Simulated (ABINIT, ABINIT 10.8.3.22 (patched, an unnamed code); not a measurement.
## SiC (F-43m): bands and cutoff in G0W0 with ABINIT

Aim: raise bands and screening cutoff together for SiC (F-43m) and follow gap and time.

Main program and level: ABINIT 10.8.3.22 (patched build); PBE and many-body steps on it, plane waves.

### Step 1. Starting point

It takes space group F-43m (No. 216, cubic). Conventional cell: a = 4.358 Å, b = 4.358 Å, c = 4.358 Å, α = 90.00°, β = 90.00°, γ = 90.00°. Nearest to Si lie 4 C at 1.89 Å. C has 4 Si at 1.89 Å nearest. Farther neighbours are not listed.

The cell and positions come from the Crystallography Open Database and are kept as given unless a step says otherwise.

### Step 2. Empty states on the mesh, 6×6×6 mesh, 71 bands

This step: ABINIT 10.8.3.22 (patched build); DFT, PBE, plane waves, norm-conserving pseudopotentials.

The sums over transitions need many empty states on a uniform mesh; this step solves for them.

Input file run.abi:

```
acell 3*1.0 Angstrom
rprim 
  -0.000000000000 2.179000000000 2.179000000000
  2.179000000000 -0.000000000000 2.179000000000
  2.179000000000 2.179000000000 -0.000000000000
ntypat 2
znucl 14 6
natom 2
typat 1 2
xred 
  0.000000000000 0.000000000000 0.000000000000
  0.250000000000 0.250000000000 0.250000000000
pp_dirpath "pseudos"
pseudos "Si.upf, C.upf"
ecut 37
ngkpt 6 6 6
nshiftk 1
shiftk 0 0 0
kptopt 1
chksymbreak 0
iscf -2
irdden 1
istwfk *1
nband 71
nbdbuf 6
tolwfr 1e-09
nstep 60
prtvol 0
indata_prefix "in"
outdata_prefix "out"
tmpdata_prefix "tmp"
```

Command:

```bash
$ abinit run.abi > log
```

Numbers of over 12 decimals in the logs are rounded to 6 here.

Log:

```text
.Version 10.8.3.22 of ABINIT. v10.8.2 released Aug 2026.

 Symmetries : space group F-4 3 m (#216); Bravais cF (face-center cubic)
[... echo of the input left out ...]
== DATASET  1 ==================================================================
-   mpi_nproc: 1, omp_nthreads: -1 (-1 if OMP is not activated)

--- !DatasetInfo
iteration_state: {dtset: 1, }
dimensions: {natom: 2, nkpt: 16, mband: 71, nsppol: 1, nspinor: 1, nspden: 1, mpw: 1524, }
cutoff_energies: {ecut:  37.0, pawecutdg:  -1.0, }
[...]
2.94747    2.94747    3.14715    3.14715    3.14715    3.21951    3.28276    3.28276
   3.28276    3.33728    3.84607    4.08315    4.08315    4.08315    4.09190    4.09190
   4.34115    4.34115    4.34115    4.48353    4.62462    4.62641    4.69445
 prteigrs : prtvol=0 or 1, do not print more k-points.

== END DATASET(S) ==============================================================
================================================================================

 -outvars: echo values of variables after computation  --------
            nband          71
             nkpt          16
          spgroup         216
 [... the other variables as echoed above ...]

 Calculation completed.
```

Wall time 24 s (1 MPI rank of Arm Neoverse V2, shared host); peak memory 0.08 GiB.

Numbers from this step:

- gap: 1.361 eV
- k of the valence top: 0, 0, 0
- k of the conduction bottom: 0.5, 0.5, 0
- least direct gap: 4.553 eV
- k points computed: 16
- lowest point of the top converged band, above the valence top: 102.0770 eV

On this mesh the gap is 1.361 eV.

The density comes from a self-consistent run that is not shown.

### Step 3. Screening, 6×6×6 mesh, 12 bands, screening to 76.2 eV

The RPA dielectric matrix is built and inverted for each q.

This step: RPA screening on PBE, plane waves, norm-conserving pseudopotentials.

Edit run.abi of step 2 so:

```diff
@@ -20,10 +20,11 @@
 chksymbreak 0
-iscf -2
-irdden 1
 istwfk *1
-nband 71
-nbdbuf 6
-tolwfr 1e-09
-nstep 60
-prtvol 0
+occopt 1
+irdwfk 1
+optdriver 3
+nband 12
+ecuteps 2.8
+inclvkb 2
+awtr 1
+symchi 1
 indata_prefix "in"
```

Command:

```bash
$ abinit run.abi > log
```

Log:

```text
.Version 10.8.3.22 of ABINIT. v10.8.2 released Aug 2026.

 Symmetries : space group F-4 3 m (#216); Bravais cF (face-center cubic)
[... echo of the input left out ...]
== DATASET  1 ==================================================================
-   mpi_nproc: 1, omp_nthreads: -1 (-1 if OMP is not activated)

--- !DatasetInfo
iteration_state: {dtset: 1, }
dimensions: {natom: 2, nkpt: 16, mband: 12, nsppol: 1, nspinor: 1, nspden: 1, mpw: 1524, }
cutoff_energies: {ecut:  37.0, pawecutdg:  -1.0, }
electrons: {nelect:   8.00000000E+00, charge:   0.00000000E+00, occopt:   1.00000000E+00, tsmear:   1.00000000E-02, }

 SCREENING: Calculation of the susceptibility and dielectric matrices

 Based on a program developped by R.W. Godby, V. Olevano, G. Onida, and L. Reining.
 Incorporated in ABINIT by V. Olevano, G.-M. Rignanese, and M. Torrent.
.Using double precision arithmetic ; gwpc =  8

[... cell and pseudopotentials left out ...]
--------------------------------------------------------------------------------

 ==== K-mesh for the wavefunctions ====
 Number of points in the irreducible wedge :    16
[... list of points left out ...]
 Together with 24 symmetry operations and time-reversal symmetry
 yields   216 points in the full Brillouin Zone.

 ==== Q-mesh for the screening function ====
 Number of points in the irreducible wedge :    16
[... list of points left out ...]
 Together with 24 symmetry operations and time-reversal symmetry
 yields   216 points in the full Brillouin Zone.

 setmesh: FFT mesh size selected  =    20x   20x   20
          total number of points  =         8000

 vcoul_init : cutoff-mode = AUXILIARY_FUNCTION
 q-points for optical limit:   1
     1)      0.000010    0.000020    0.000030

- screening: taking advantage of time-reversal symmetry
- Maximum band index for partially occupied states nbvw = 4
- Remaining bands to be divided among processors   nbcw = 8
- Number of bands treated by each node ~8

 Number of electrons calculated from density =    8.0000; Expected =    8.0000
 average of density, n =  0.057292
 r_s =    1.6092
 omega_plasma =   23.0888 [eV]

 calculating chi0 at frequencies [eV] :
  1    0.000000E+00    0.000000E+00
  2    0.000000E+00    2.308880E+01

--------------------------------------------------------------------------------
  q-point number  1        q = ( 0.000000, 0.000000, 0.000000) [r.l.u.]
--------------------------------------------------------------------------------
[... chi0 elements left out ...]
 For q-point:  0.000010 0.000020 0.000030
  dielectric constant =   7.2142
  dielectric constant without local fields =   7.6991

  Average fulfillment of the sum rule on Im[epsilon] for q-point    1 :     21.47  [%]
[... wings left out ...]
  q-point number  2        q = ( 0.166667, 0.000000, 0.000000) [r.l.u.]
--------------------------------------------------------------------------------
[... chi0 elements left out ...]
  Average fulfillment of the sum rule on Im[epsilon] for q-point    2 :     73.34  [%]

 [... 14 further q-points ...]
```

Elapsed: 4.5 s, on 1 MPI rank; peak memory 0.1 GiB.

Numbers from this step:

* ε∞ with local fields, on this mesh, along the program's q direction: 7.214
* the same without local fields: 7.699
* plasma frequency: 23.09 eV
* plane waves in the screening matrix: 27

Local fields lower ε∞ by 6 %.

### Step 4. 12 bands, 76.2 eV

The self-energy is evaluated for the states that the input lists, and the levels follow from it, in one-shot runs by the linearised quasiparticle equation.

This step: G0W0 on PBE, plane waves, norm-conserving pseudopotentials.

Edit run.abi of step 3 so:

```diff
@@ -23,8 +23,17 @@
 irdwfk 1
-optdriver 3
+optdriver 4
 nband 12
+gwcalctyp 0
+ecutsigx 37
+symsigma 1
+nkptgw 2
+kptgw 
+  0.0000000000 0.0000000000 0.0000000000
+  0.5000000000 0.5000000000 0.0000000000
+bdgw 
+  2 8
+  3 6
 ecuteps 2.8
-inclvkb 2
-awtr 1
-symchi 1
+irdscr 1
+ppmodel 1
 indata_prefix "in"
```

Command:

```bash
$ abinit run.abi > log
```

Log:

```text
.Version 10.8.3.22 of ABINIT. v10.8.2 released Aug 2026.

 Symmetries : space group F-4 3 m (#216); Bravais cF (face-center cubic)
[... echo of the input left out ...]
== DATASET  1 ==================================================================
-   mpi_nproc: 1, omp_nthreads: -1 (-1 if OMP is not activated)

--- !DatasetInfo
iteration_state: {dtset: 1, }
dimensions: {natom: 2, nkpt: 16, mband: 12, nsppol: 1, nspinor: 1, nspden: 1, mpw: 1524, }
cutoff_energies: {ecut:  37.0, pawecutdg:  -1.0, }
electrons: {nelect:   8.00000000E+00, charge:   0.00000000E+00, occopt:   1.00000000E+00, tsmear:   1.00000000E-02, }

 SIGMA: Calculation of the GW corrections

 Based on a program developped by R.W. Godby, V. Olevano, G. Onida, and L. Reining.
 Incorporated in ABINIT by V. Olevano, G.-M. Rignanese, and M. Torrent.
.Using double precision arithmetic ; gwpc =  8

[... cell and pseudopotentials left out ...]
--------------------------------------------------------------------------------

 ==== K-mesh for the wavefunctions ====
 Number of points in the irreducible wedge :    16
[... list of points left out ...]
 Together with 24 symmetry operations and time-reversal symmetry
 yields   216 points in the full Brillouin Zone.

 ==== Q-mesh for screening function ====
 Number of points in the irreducible wedge :    16
[... list of points left out ...]
 Together with 24 symmetry operations and time-reversal symmetry
 yields   216 points in the full Brillouin Zone.

 vcoul_init : cutoff-mode = AUXILIARY_FUNCTION
 q-points for optical limit:   1
     1)      0.000010    0.000020    0.000030
 setmesh: FFT mesh size selected  =    32x   32x   32
          total number of points  =        32768

 Number of electrons calculated from density =    8.0000; Expected =    8.0000
 average of density, n =  0.057292
 r_s =    1.6092
 omega_plasma =   23.0888 [eV]

 === KS Band Gaps ===
  >>>> For spin  1
   Minimum direct gap =   4.5530 [eV], located at k-point      :   0.5000  0.5000  0.0000
   Fundamental gap    =   1.3613 [eV], Top of valence bands at :   0.0000  0.0000  0.0000
                                       Bottom of conduction at :   0.5000  0.5000  0.0000
 SIGMA fundamental parameters:
 PLASMON POLE MODEL  1
 number of plane-waves for SigmaX                 1459
 number of plane-waves for SigmaC and W             27
 number of plane-waves for wavefunctions          1459
 number of bands                                    12
 number of independent spin polarizations            1
 number of spinorial components                      1
 number of k-points in IBZ                          16
 number of q-points in IBZ                          16
 number of symmetry operations                      24
 number of k-points in BZ                          216
 number of q-points in BZ                          216
 number of frequencies for dSigma/dE                 9
 frequency step for dSigma/dE [eV]                0.25
 number of omega for Sigma on real axis              0
 max omega for Sigma on real axis  [eV]           0.00
 zcut for avoiding poles [eV]                     0.10

 EPSILON^-1 parameters (SCR file):
 dimension of the eps^-1 matrix on file             27
 dimension of the eps^-1 matrix used                27
 number of plane-waves for wavefunctions          1459
 number of bands                                    12
 number of q-points in IBZ                          16
 number of frequencies                               2
 number of real frequencies                          1
 number of imag frequencies                          1

 matrix elements of self-energy operator (all in [eV])

 Perturbative Calculation

--- !SelfEnergy_ee
iteration_state: {dtset: 1, }
kpoint     : [   0.000,    0.000,    0.000, ]
spin       : 1
KS_gap     :    6.223
QP_gap     :    7.074
Delta_QP_KS:    0.851
data: !SigmaeeData |
     Band     E0 <VxcDFT>   SigX SigC(E0)      Z dSigC/dE  Sig(E)    E-E0       E
        2   6.835 -14.930 -17.579   3.288   0.806  -0.241 -14.415   0.515   7.350
        3   6.835 -14.930 -17.579   3.288   0.806  -0.241 -14.415   0.515   7.350
        4   6.835 -14.930 -17.579   3.288   0.806  -0.241 -14.415   0.515   7.350
        5  13.058 -13.213  -7.543  -3.974   0.805  -0.242 -11.848   1.365  14.424
        6  14.146 -11.327  -5.827  -3.697   0.820  -0.219  -9.848   1.479  15.625
        7  14.146 -11.327  -5.827  -3.697   0.820  -0.219  -9.848   1.479  15.625
        8  14.146 -11.327  -5.827  -3.697   0.820  -0.219  -9.848   1.479  15.625

--- !SelfEnergy_ee
iteration_state: {dtset: 1, }
kpoint     : [   0.500,    0.500,    0.000, ]
spin       : 1
KS_gap     :    4.553
QP_gap     :    5.534
Delta_QP_KS:    0.981
data: !SigmaeeData |
     Band     E0 <VxcDFT>   SigX SigC(E0)      Z dSigC/dE  Sig(E)    E-E0       E
        3   3.643 -13.567 -17.441   3.854   0.790  -0.266 -13.583  -0.015   3.628
        4   3.643 -13.567 -17.441   3.854   0.790  -0.266 -13.583  -0.015   3.628
        5   8.196 -10.505  -6.372  -2.970   0.830  -0.205  -9.539   0.966   9.162
        6  11.168 -10.770  -5.961  -3.241   0.835  -0.197  -9.461   1.309  12.478

== END DATASET(S) ==============================================================
================================================================================

 -outvars: echo values of variables after computation  --------
           etotal      0.0000000000E+00
            nband          12
             nkpt          16
          spgroup         216
 [... the other variables as echoed above ...]

 Calculation completed.
```

Wall time 2 s (1 MPI rank); peak memory 0.13 GiB.

This step gave:

| Quantity | Value |
| --- | --- |
| G0W0 gap on the points computed | 1.812 eV |
| starting gap on the mesh | 1.361 eV |
| k of the valence top | 0, 0, 0 |
| k of the conduction bottom | 0.5, 0.5, 0 |
| Z at the valence top | 0.806 |
| Z at the conduction bottom | 0.83 |
| least direct G0W0 gap on the computed points | 5.534 eV |

The gap on the mesh goes from 1.36 eV to 1.81 eV, a correction of +0.45 eV.

### Step 5. Screening, 6×6×6 mesh, 29 bands, screening to 141.5 eV

This step: RPA screening on PBE, plane waves, norm-conserving pseudopotentials.

Edit run.abi of step 4 so:

```diff
@@ -23,17 +23,8 @@
 irdwfk 1
-optdriver 4
-nband 12
-gwcalctyp 0
-ecutsigx 37
-symsigma 1
-nkptgw 2
-kptgw 
-  0.0000000000 0.0000000000 0.0000000000
-  0.5000000000 0.5000000000 0.0000000000
-bdgw 
-  2 8
-  3 6
-ecuteps 2.8
-irdscr 1
-ppmodel 1
+optdriver 3
+nband 29
+ecuteps 5.2
+inclvkb 2
+awtr 1
+symchi 1
 indata_prefix "in"
```

Command:

```bash
$ abinit run.abi > log
```

Log:

```text
.Version 10.8.3.22 of ABINIT. v10.8.2 released Aug 2026.

 Symmetries : space group F-4 3 m (#216); Bravais cF (face-center cubic)
[... echo of the input left out ...]
== DATASET  1 ==================================================================
-   mpi_nproc: 1, omp_nthreads: -1 (-1 if OMP is not activated)

--- !DatasetInfo
iteration_state: {dtset: 1, }
dimensions: {natom: 2, nkpt: 16, mband: 29, nsppol: 1, nspinor: 1, nspden: 1, mpw: 1524, }
cutoff_energies: {ecut:  37.0, pawecutdg:  -1.0, }
electrons: {nelect:   8.00000000E+00, charge:   0.00000000E+00, occopt:   1.00000000E+00, tsmear:   1.00000000E-02, }

 SCREENING: Calculation of the susceptibility and dielectric matrices

 Based on a program developped by R.W. Godby, V. Olevano, G. Onida, and L. Reining.
 Incorporated in ABINIT by V. Olevano, G.-M. Rignanese, and M. Torrent.
.Using double precision arithmetic ; gwpc =  8

[... cell and pseudopotentials left out ...]
--------------------------------------------------------------------------------

 ==== K-mesh for the wavefunctions ====
 Number of points in the irreducible wedge :    16
[... list of points left out ...]
 Together with 24 symmetry operations and time-reversal symmetry
 yields   216 points in the full Brillouin Zone.

 ==== Q-mesh for the screening function ====
 Number of points in the irreducible wedge :    16
[... list of points left out ...]
 Together with 24 symmetry operations and time-reversal symmetry
 yields   216 points in the full Brillouin Zone.

 setmesh: FFT mesh size selected  =    24x   24x   24
          total number of points  =        13824

 vcoul_init : cutoff-mode = AUXILIARY_FUNCTION
 q-points for optical limit:   1
     1)      0.000010    0.000020    0.000030

- screening: taking advantage of time-reversal symmetry
- Maximum band index for partially occupied states nbvw = 4
- Remaining bands to be divided among processors   nbcw = 25
- Number of bands treated by each node ~25

 Number of electrons calculated from density =    8.0000; Expected =    8.0000
 average of density, n =  0.057292
 r_s =    1.6092
 omega_plasma =   23.0888 [eV]

 calculating chi0 at frequencies [eV] :
  1    0.000000E+00    0.000000E+00
  2    0.000000E+00    2.308880E+01

--------------------------------------------------------------------------------
  q-point number  1        q = ( 0.000000, 0.000000, 0.000000) [r.l.u.]
--------------------------------------------------------------------------------
[... chi0 elements left out ...]
 For q-point:  0.000010 0.000020 0.000030
  dielectric constant =   7.0859
  dielectric constant without local fields =   7.7401

  Average fulfillment of the sum rule on Im[epsilon] for q-point    1 :     60.59  [%]
[... wings left out ...]
  q-point number  2        q = ( 0.166667, 0.000000, 0.000000) [r.l.u.]
--------------------------------------------------------------------------------
[... chi0 elements left out ...]
  Average fulfillment of the sum rule on Im[epsilon] for q-point    2 :     86.33  [%]

 [... 14 further q-points ...]
```

It took 20 s on 1 MPI rank; peak memory 0.18 GiB.

This step gave:

- ε∞ with local fields, on this mesh, along the program's q direction: 7.086
- the same without local fields: 7.740
- plasma frequency: 23.09 eV
- plane waves in the screening matrix: 65

[end of part 1 of 2]

[Paths, hosts, dates, memory and timing lines, banners, echoed tables and standing remarks are left out of the program output.]

[Logs are printed without paths, hosts, clocks, repeated set-up lines and the standing remarks that a program may print on its own settings, such as how far it seeks lower states.]

[Runs of the session that timed out or met a known fault of the program may be left out.]

[Hosts, paths, dates, database ids (printed as entryN), source tags and the programs' standing remarks are cut or masked in the printed files.]

[G0W0 gaps are taken among the corrected bands and points alone; a level outside them can change the order at an edge.]

[Where the unnamed code stands beside ABINIT at settings called matched, ABINIT's density can come from a denser mesh and the files from another edition; pairs whose starting gaps differed by over 0.03 eV were left out, so agreement reads better than it is.]
